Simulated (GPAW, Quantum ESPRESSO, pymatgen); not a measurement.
# How much do settings and programs move the PBE cell of V3Si?, part 2 of 2

The experiment: a structure determination of V3Si (Physica Status Solidi, Sectio A: Applied Research 44 499 1977; from the Crystallography Open Database) gives coordinates of symmetry Pm-3n and, in the standard setting, a = 4.7249 Å; the temperature isn't stated. Of 3 other database entries left by a screen for date, conditions and known doubts (one for each paper, copies merged, outliers from papers on other subjects dropped), 3 agree within 0.3 % on the edges; their volumes differ by -0.2 to +0.8 %. An edge of 4.7243 Å at 300 K is reported in arxiv:2309.11055. The runs start from another database entry of the same phase, one of these (a = 4.7320 Å). The calculations give a static lattice, without the thermal and zero-point expansion that the measured cell holds, so a cell somewhat smaller than measured can be the better one. Before PBE is judged against this, how far do numerical settings and the program move its result?

Plane-wave DFT relaxations.

So far. Step 5 (PBE, cutoff 408 eV): PBE, cutoff 408 eV: volume error -4.6 %, against -1.6 % for PBE; the final pressure is -3.31 GPa.

### 6. PBE, k-mesh 9×9×9

Level of this step: DFT, PBE, plane waves, GBRV 1.5 ultrasoft potentials, scalar-relativistic, ferromagnetic start, cell and ions relaxed at zero pressure, no thermal or zero-point expansion (Quantum ESPRESSO).

This run takes the base input with another k-mesh, to see whether the cell has converged in Brillouin-zone sampling.

Input file pw.in:

```
&control
  calculation = 'vc-relax'
  pseudo_dir = './'
  outdir = './tmp'
  disk_io = 'none'
  tstress = .true.
  tprnfor = .true.
  forc_conv_thr = 3.89e-04
  etot_conv_thr = 1.0e-4
  nstep = 60
/
&system
  ibrav = 0
  nat = 8
  ntyp = 2
  ecutwfc = 40
  ecutrho = 240
  occupations = 'smearing'
  smearing = 'fd'
  degauss = 0.00367
  nspin = 2
  starting_magnetization(1) = 0.40
/
&electrons
  conv_thr = 4.0e-08
  mixing_beta = 0.4
  electron_maxstep = 120
/
&ions
/
&cell
  press_conv_thr = 0.15
/
ATOMIC_SPECIES
  V 50.941 v_pbe_v1.4.uspp.F.UPF
  Si 28.085 si_pbe_v1.uspp.F.UPF
CELL_PARAMETERS angstrom
  4.73200000 0.00000000 0.00000000
  0.00000000 4.73200000 0.00000000
  0.00000000 0.00000000 4.73200000
ATOMIC_POSITIONS crystal
  V 0.25000000 0.00000000 0.50000000
  V 0.50000000 0.75000000 0.00000000
  V 0.75000000 0.00000000 0.50000000
  V 0.50000000 0.25000000 0.00000000
  V 0.00000000 0.50000000 0.75000000
  V 0.00000000 0.50000000 0.25000000
  Si 0.00000000 0.00000000 0.00000000
  Si 0.50000000 0.50000000 0.50000000
K_POINTS automatic
  9 9 9 0 0 0
```

Launch:

```sh
$ OMP_NUM_THREADS=1 mpirun -n 4 pw.x -nk 4 -in pw.in > pw.x.log
```

Output:

```text
[banner, memory and clock lines left out]
Program PWSCF v.7.5 starts

          URL

     Message from routine setup:
     using ibrav=0 with symmetry is DISCOURAGED, use correct ibrav instead

     G-vector sticks info

     bravais-lattice index     =            0
     lattice parameter (alat)  =       8.9422  a.u.
     unit-cell volume          =     715.0408 (a.u.)^3
     number of atoms/cell      =            8
[...]
Computing stress (Cartesian axis) and pressure

     negative rho (up, down):  5.073E-03 5.073E-03
          total   stress  (Ry/bohr**3)                   (kbar)     P=       -0.11
[...]
0.00000000  -0.00000075   0.00000000            0.00       -0.11        0.00
   0.00000000   0.00000000  -0.00000075            0.00        0.00       -0.11

     Message from routine punch:
     Nothing written, as per user request (disk_io='none')

     [... timings left out ...]
[key lines of the parts left out:]
!    total energy              =    -889.91890341 Ry
total magnetization       =    -0.00 Bohr mag/cell
the Fermi energy is    15.8442 ev
convergence has been achieved in  10 iterations
```

Elapsed: 5.4 min, on 4 MPI ranks of Arm Neoverse V1, shared host; peak memory 0.68 GiB.

Conventional cell: a = 4.7001 Å (-0.53 %); volume 12.978 Å³ an atom; the starting moments died out.

PBE, k-mesh 9×9×9: volume error -1.6 %, against -1.6 % for PBE; the edges move by 0.00 % at most.

### 7. PBE (GPAW)

Another program, GPAW, with other potentials tests how much of the PBE result belongs to the implementation.

An ASE script drives it: GPAW 26.7.0, plane waves to 700 eV, k-mesh 7×7×7, Fermi–Dirac 0.05 eV, symmetry fixed, BFGS on atoms and cell to 0.01 eV/Å.

Launch:

```sh
$ OMP_NUM_THREADS=1 mpirun -n 4 gpaw python run.py > run.log
```

Output:

```text
Step     Time          Energy          fmax
BFGS:    0 --:--:--      -65.579127        0.189321
BFGS:    1 --:--:--      -65.580595        0.173823
BFGS:    2 --:--:--      -65.588364        0.002657
converged: True
cell: [ 4.7125  4.7125  4.7125 90.     90.     90.    ]
pressure (GPa): 0.033
```

Conventional cell: a = 4.7125 Å (-0.26 %); volume 13.082 Å³ an atom; the starting moments died out.

PBE (GPAW): volume error -0.8 %, against -1.6 % for PBE; the edges move by 0.27 % at most; the session doesn't test why, and the cutoff of that run wasn't checked.

### 8. PBE (QE, PseudoDojo)

Quantum ESPRESSO runs PBE again with another set of potentials, PseudoDojo 0.4.1 norm-conserving, and a cutoff of 1143 eV that wasn't tested.

Edit pw.in of step 6 so:

```diff
@@ -15,4 +15,4 @@
   ntyp = 2
-  ecutwfc = 40
-  ecutrho = 240
+  ecutwfc = 84
+  ecutrho = 336
   occupations = 'smearing'
@@ -34,4 +34,4 @@
 ATOMIC_SPECIES
-  V 50.941 v_pbe_v1.4.uspp.F.UPF
-  Si 28.085 si_pbe_v1.uspp.F.UPF
+  V 50.941 V.upf
+  Si 28.085 Si.upf
 CELL_PARAMETERS angstrom
@@ -50,2 +50,2 @@
 K_POINTS automatic
-  9 9 9 0 0 0
+  7 7 7 0 0 0
```

Launch:

```sh
$ OMP_NUM_THREADS=1 mpirun -n 4 pw.x -nk 4 -in pw.in > pw.x.log
```

Output:

```text
[banner, memory and clock lines left out]
Program PWSCF v.7.5 starts

          URL

     Message from routine setup:
     using ibrav=0 with symmetry is DISCOURAGED, use correct ibrav instead

     G-vector sticks info

     bravais-lattice index     =            0
     lattice parameter (alat)  =       8.9422  a.u.
     unit-cell volume          =     715.0408 (a.u.)^3
     number of atoms/cell      =            8
[...]
Computing stress (Cartesian axis) and pressure

          total   stress  (Ry/bohr**3)                   (kbar)     P=       -0.10
[...]
0.00000000  -0.00000065   0.00000000            0.00       -0.10        0.00
   0.00000000   0.00000000  -0.00000065            0.00        0.00       -0.10

     Message from routine punch:
     Nothing written, as per user request (disk_io='none')

     [... timings left out ...]
[key lines of the parts left out:]
!    total energy              =    -902.90511528 Ry
total magnetization       =    -0.00 Bohr mag/cell
the Fermi energy is    15.8930 ev
convergence has been achieved in  14 iterations
```

The job ended after 10 min (4 MPI ranks; peak memory 0.92 GiB).

Conventional cell: a = 4.7017 Å (-0.49 %); volume 12.992 Å³ an atom; the starting moments died out.

PBE (QE, PseudoDojo): volume error -1.5 %, against -1.6 % for PBE; the edges move by 0.04 % at most.

### 9. Side by side

| run | Δa (%) | ΔV (%) | wall time |
| --- | --- | --- | --- |
| PBE | -0.53 | -1.6 | 3.3 min |
| PBE, k-mesh 4×4×4 | -0.60 | -1.8 | 1.8 min |
| PBE, cutoff 735 eV | -0.53 | -1.6 | 5.8 min |
| PBE, k-mesh 9×9×9 | -0.53 | -1.6 | 5.4 min |
| PBE (GPAW) | -0.26 | -0.8 | – |
| PBE (QE, PseudoDojo) | -0.49 | -1.5 | 10 min |

Quantum ESPRESSO times are on 4 MPI ranks of Arm Neoverse V1, shared host.

### 10. Summary of results

| Quantity | Value |
| --- | --- |
| measured volume | 13.185 Å³ an atom |
| PBE, base settings | 12.978 Å³ an atom (-1.6 %) |
| range over the runs of the table | -1.8 to -0.8 % |

What this shows: Among the runs of the table, settings and programs move the PBE volume by 0.8 points at most (PBE (GPAW)) and single edges by 0.26 %, against a volume error of -1.6 % in the base run. A denser mesh and a higher cutoff move no edge by more than 0.01 %. Across programs and their potentials the volume differs by +0.8 points (PBE (GPAW)) and +0.1 points (PBE (QE, PseudoDojo)); their own cutoffs and meshes weren't tested, so this compares set-ups and not programs. Thermal and zero-point motion add to the measured volume, from a few tenths of a percent in stiff or open networks to a few percent in soft salts, soft metals and crystals of the lightest elements. A static lattice lacks it, so the fair target lies below the measured volume, by an amount that wasn't calculated. The other entries differ from the reference by up to 0.8 % in volume. The series held 12 more runs that this account leaves out, of which 1 used unsound settings on purpose. Their results may lie outside the ranges given here.

[Logs are printed without paths, hosts, clocks, repeated set-up lines and the standing remarks that a program may print on its own settings, such as how far it seeks lower states.]

[Hosts, paths, dates, database ids (printed as entryN), source tags and the programs' standing remarks are cut or masked in the printed files.]

[Quantum ESPRESSO's closing line is left out.]
